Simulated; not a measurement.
# RbSb4F13 (I4/m): the dielectric response by several routes, part 2 of 2

Wanted: ε∞ of RbSb4F13 (I4/m) from perturbation theory, a sum over states and the RPA step of G0W0, with cost.

Linear response on PBE, plane waves, PAW. Known limits of the many-body steps: not at the basis limit; no spin-orbit coupling.

So far. Step 2 (Response to a homogeneous field): One over ε∞ averages 0.37, above the quarter of exact exchange in PBE0, which should therefore fall short. Step 3 (Independent-particle spectrum): The sum gives ε∞ = 3.07 and 3.08 without local fields.

## Step 3: Independent-particle spectrum (continued)

Level of this step: independent-particle optics on PBE, plane waves, PAW; PAW set soft_1.

Independent particles, no local fields, Gaussian width 0.2 eV. Table of ε₁ by photon energy:

| photon energy (eV) | xx=yy | zz |
| --- | --- | --- |
| 0 | 3.02 | 3.03 |
| 1 | 3.06 | 3.06 |
| 2 | 3.17 | 3.17 |
| 3 | 3.41 | 3.40 |
| 4 | 3.96 | 3.90 |
| 5 | 6.66 | 5.96 |
| 6 | 3.76 | 1.14 |
| 7 | 2.13 | 1.13 |
| 8 | 1.73 | 2.39 |
| 9 | 0.675 | 0.619 |
| 10 | 0.225 | 0.353 |
| 11 | 0.593 | 1.72 |
| 12 | 1.18 | 0.878 |
| 13 | 1.69 | 1.53 |
| 14 | 1.32 | 1.09 |
| 15 | 1.39 | 1.23 |
| 16 | 1.38 | 1.00 |
| 17 | 1.52 | 1.45 |
| 18 | 1.43 | 1.27 |
| 19 | 0.168 | -0.169 |
| 20 | 0.568 | 0.317 |
| 21 | 0.443 | 0.456 |
| 22 | 0.410 | 0.569 |
| 23 | 0.522 | 0.592 |
| 24 | 0.583 | 0.587 |
| 25 | 0.676 | 0.659 |

## Step 4: RPA screening from the G0W0 run

G0W0 replaces the xc potential by the self-energy, built once from these orbitals. Only a window of levels is corrected, while the sums run over the empty bands that the input names. This step takes PAW set soft_1 files.

This step: G0W0 on PBE, plane waves, PAW; PAW set soft_1.

input.yaml reads:

```yaml
crystal:
  lattice:
    - [-4.8175, 4.8175, 3.2815]
    - [4.8175, -4.8175, 3.2815]
    - [4.8175, 4.8175, -3.2815]
  atoms:
    - { symbol: Rb, position: [0.5, 0.5, 0.0] }
    - { symbol: Sb, position: [0.0063970689, 0.2770921314, 0.2834892002] }
    - { symbol: Sb, position: [0.2770921314, 0.9936029311, 0.2706950625] }
    - { symbol: Sb, position: [0.9936029311, 0.7229078686, 0.7165107998] }
    - { symbol: Sb, position: [0.7229078686, 0.0063970689, 0.7293049375] }
    - { symbol: F, position: [0.0, 0.0, 0.0] }
    - { symbol: F, position: [0.5614796371, 0.8766087358, 0.4380883729] }
    - { symbol: F, position: [0.8766087358, 0.4385203629, 0.3151290987] }
    - { symbol: F, position: [0.4385203629, 0.1233912642, 0.5619116271] }
    - { symbol: F, position: [0.1233912642, 0.5614796371, 0.6848709013] }
    - { symbol: F, position: [0.4300990428, 0.3344864191, 0.3207384218] }
    - { symbol: F, position: [0.3344864191, 0.0137479972, 0.9043873762] }
    - { symbol: F, position: [0.0137479972, 0.109360621, 0.6792615782] }
    - { symbol: F, position: [0.109360621, 0.4300990428, 0.0956126238] }
    - { symbol: F, position: [0.5699009572, 0.6655135809, 0.6792615782] }
    - { symbol: F, position: [0.6655135809, 0.9862520028, 0.0956126238] }
    - { symbol: F, position: [0.9862520028, 0.890639379, 0.3207384218] }
    - { symbol: F, position: [0.890639379, 0.5699009572, 0.9043873762] }
kpoints:
  mp_grid: { grid: [4, 4, 4] }
hamiltonian:
  xc: pbe
  pseudopotentials: { kind: paw, paw: { folder: soft_1 } }
scf:
  occupations: { method: fixed }
gw:
  n_empty_bands: 1025
  ecut_chi: 130.0
  qp_bands: [v4, c4]
  qp_kpoints: band_edges
  screening: { model: contour_deformation }
```

On the command line:

```console
$ dft run input.yaml --threads 2 --pin off --max-ram 92160MiB --backend cuda --events-out ev --progress --plain --runs-dir out --devices 1 --max-vram 13GiB
```

Numbers of over 12 decimals in the logs are rounded to 6 here.

Log:

```text
GPUs: using 1 of 1 available (devices: 1).
[...]
GPU FFT provider: cuFFT
GPU libraries: cuBLAS 13.8.2, cuFFT 12.4.0, cuSOLVER 12.3.4
Crystal: 18 atoms, lattice volume = 304.632 Å³
Basis set: ecut = 420 eV, 5959 PW (Γ)
Bands: 98, of which v1, the nominal top of the filled ones, is band 80 counted from 1 (79 counted from 0)
Symmetry: 8 space group operations
[...]
k-points: 14 of 64
[...]
0    84      8.5419   -10.0996    -3.3265   -14.6937  0.8256     9.8269     9.8095  root
[...]
13    81      7.8601   -10.7189    -3.1253   -15.0071  0.8310     9.0350     9.0229  root
    13    82      7.8801   -10.7172    -3.0056   -14.9114  0.8269     9.0821     9.0686  root
    13    83      7.9043    -9.6015    -3.1924   -13.8677  0.8342     8.9885     8.9781  root
    13    84      8.8310   -10.5793    -3.3682   -15.2813  0.8206    10.1853    10.1647  root
[key lines of the parts left out:]
SCF converged after 11 iterations
Free energy (F): -39720.304936 eV
Fermi energy:    2.887139 eV
```

The job ended after 5.2 min (1 × NVIDIA H100 80GB HBM3 (shared by 6 runs) with 2 threads of AMD EPYC 7R13 (Zen 3), shared host; peak memory 5.4 GiB; 9.1 min of CPU time).

This step gave:

```
bands summed                                 : 1105
RPA ε∞ on this mesh (eigenvalues)            : 2.388, 2.631, 2.631
plane waves in the screening matrix          : 999
G0W0 gap on the mesh                         : 7.321 eV
k of the valence top                         : 0.25, 0.25, 0.25
k of the conduction bottom                   : 0.25, 0.25, -0.25
starting gap on the mesh                     : 4.755 eV
least direct G0W0 gap on the computed points : 7.347 eV
```

The gap on the mesh goes from 4.76 eV to 7.32 eV, a correction of +2.57 eV. Between the two edge states, bare exchange in place of the xc potential would open the gap by 8.53 eV, and correlation takes back 5.97 eV.

Mean over the mesh in bins of 0.25 1/Å. The static inverse dielectric function, diagonal by length of q+G:

| length of q+G (Å⁻¹) | static inverse dielectric function, diagonal |
| --- | --- |
| 0.28 | 0.405 |
| 0.50 | 0.430 |
| 0.77 | 0.472 |
| 1.02 | 0.519 |
| 1.26 | 0.569 |
| 1.51 | 0.621 |
| 1.75 | 0.668 |
| 2.00 | 0.713 |
| 2.25 | 0.755 |
| 2.51 | 0.791 |
| 2.75 | 0.822 |
| 3.00 | 0.848 |
| 3.25 | 0.870 |
| 3.50 | 0.889 |
| 3.75 | 0.904 |
| 4.01 | 0.917 |
| 4.26 | 0.929 |
| 4.50 | 0.939 |
| 4.75 | 0.947 |
| 5.00 | 0.955 |
| 5.25 | 0.962 |
| 5.50 | 0.968 |
| 5.73 | 0.973 |

## Step 5: The values together

Times are wall times on 1 × NVIDIA H100 80GB HBM3 (shared by 6 runs) with 2 threads of AMD EPYC 7R13 (Zen 3), shared host, good to a factor of about two.

| method | mesh | ε∞, low | middle | high | mean | time |
| --- | --- | --- | --- | --- | --- | --- |
| perturbation theory (local fields and xc kernel) | 4×4×4 | 2.52 | 2.75 | 2.75 | 2.67 | 91 s |
| sum over states (no local fields) | 4×4×4 | 3.07 | 3.07 | 3.08 | 3.07 | 54 s |
| RPA with local fields, on the GW mesh | 4×4×4 | 2.39 | 2.63 | 2.63 | 2.55 | 5.2 min |

## Step 6: Outcome

```yaml
perturbation_theory_local_fields_and_xc_kernel: 2.52, 2.75, 2.75
sum_over_states_no_local_fields: 3.07, 3.07, 3.08
rpa_with_local_fields_on_the_gw_mesh: 2.39, 2.63, 2.63
```

In words: Mean Born effective charge: Rb1 1.33, Sb2 3.32, F6 -1.54, F7 -1.15, F11 -1.06 e. Distinct peaks of the ε₂ (xx=yy) stand at 5.3, 6.3, 17.3 and 18.2 eV; the one at 5.3 eV is strongest. The most distinct maxima of the loss function (xx=yy) lie at 10.4, 17.6 and 22.1 eV, the highest at 22.1 eV. The sum without local fields gives 3.07 in the mean against 2.67 by perturbation theory; local fields lower ε∞ and the xc kernel gives part of it back, though the sum also carries the error of its own mesh. The RPA values on the 4×4×4 mesh average 0.95 times those of perturbation theory (means 2.55 and 2.67). Without the xc kernel RPA should lie a little lower, as the mean does. PBE usually puts the gap too low, which tends to raise ε∞. Ions are clamped, so the lattice part of the static constant is not in these numbers.

[Paths, hosts, dates, memory and timing lines, banners, echoed tables and standing remarks are left out of the program output.]

[Logs are printed without paths, hosts, clocks, repeated set-up lines and the standing remarks that a program may print on its own settings, such as how far it seeks lower states.]

[Runs of the session that timed out or met a known fault of the program may be left out.]

[Cells called generated may have been cut or substituted from an entry of the Crystallography Open Database or the Materials Project.]

[Hosts, paths, dates, database ids (printed as entryN), source tags and the programs' standing remarks are cut or masked in the printed files.]
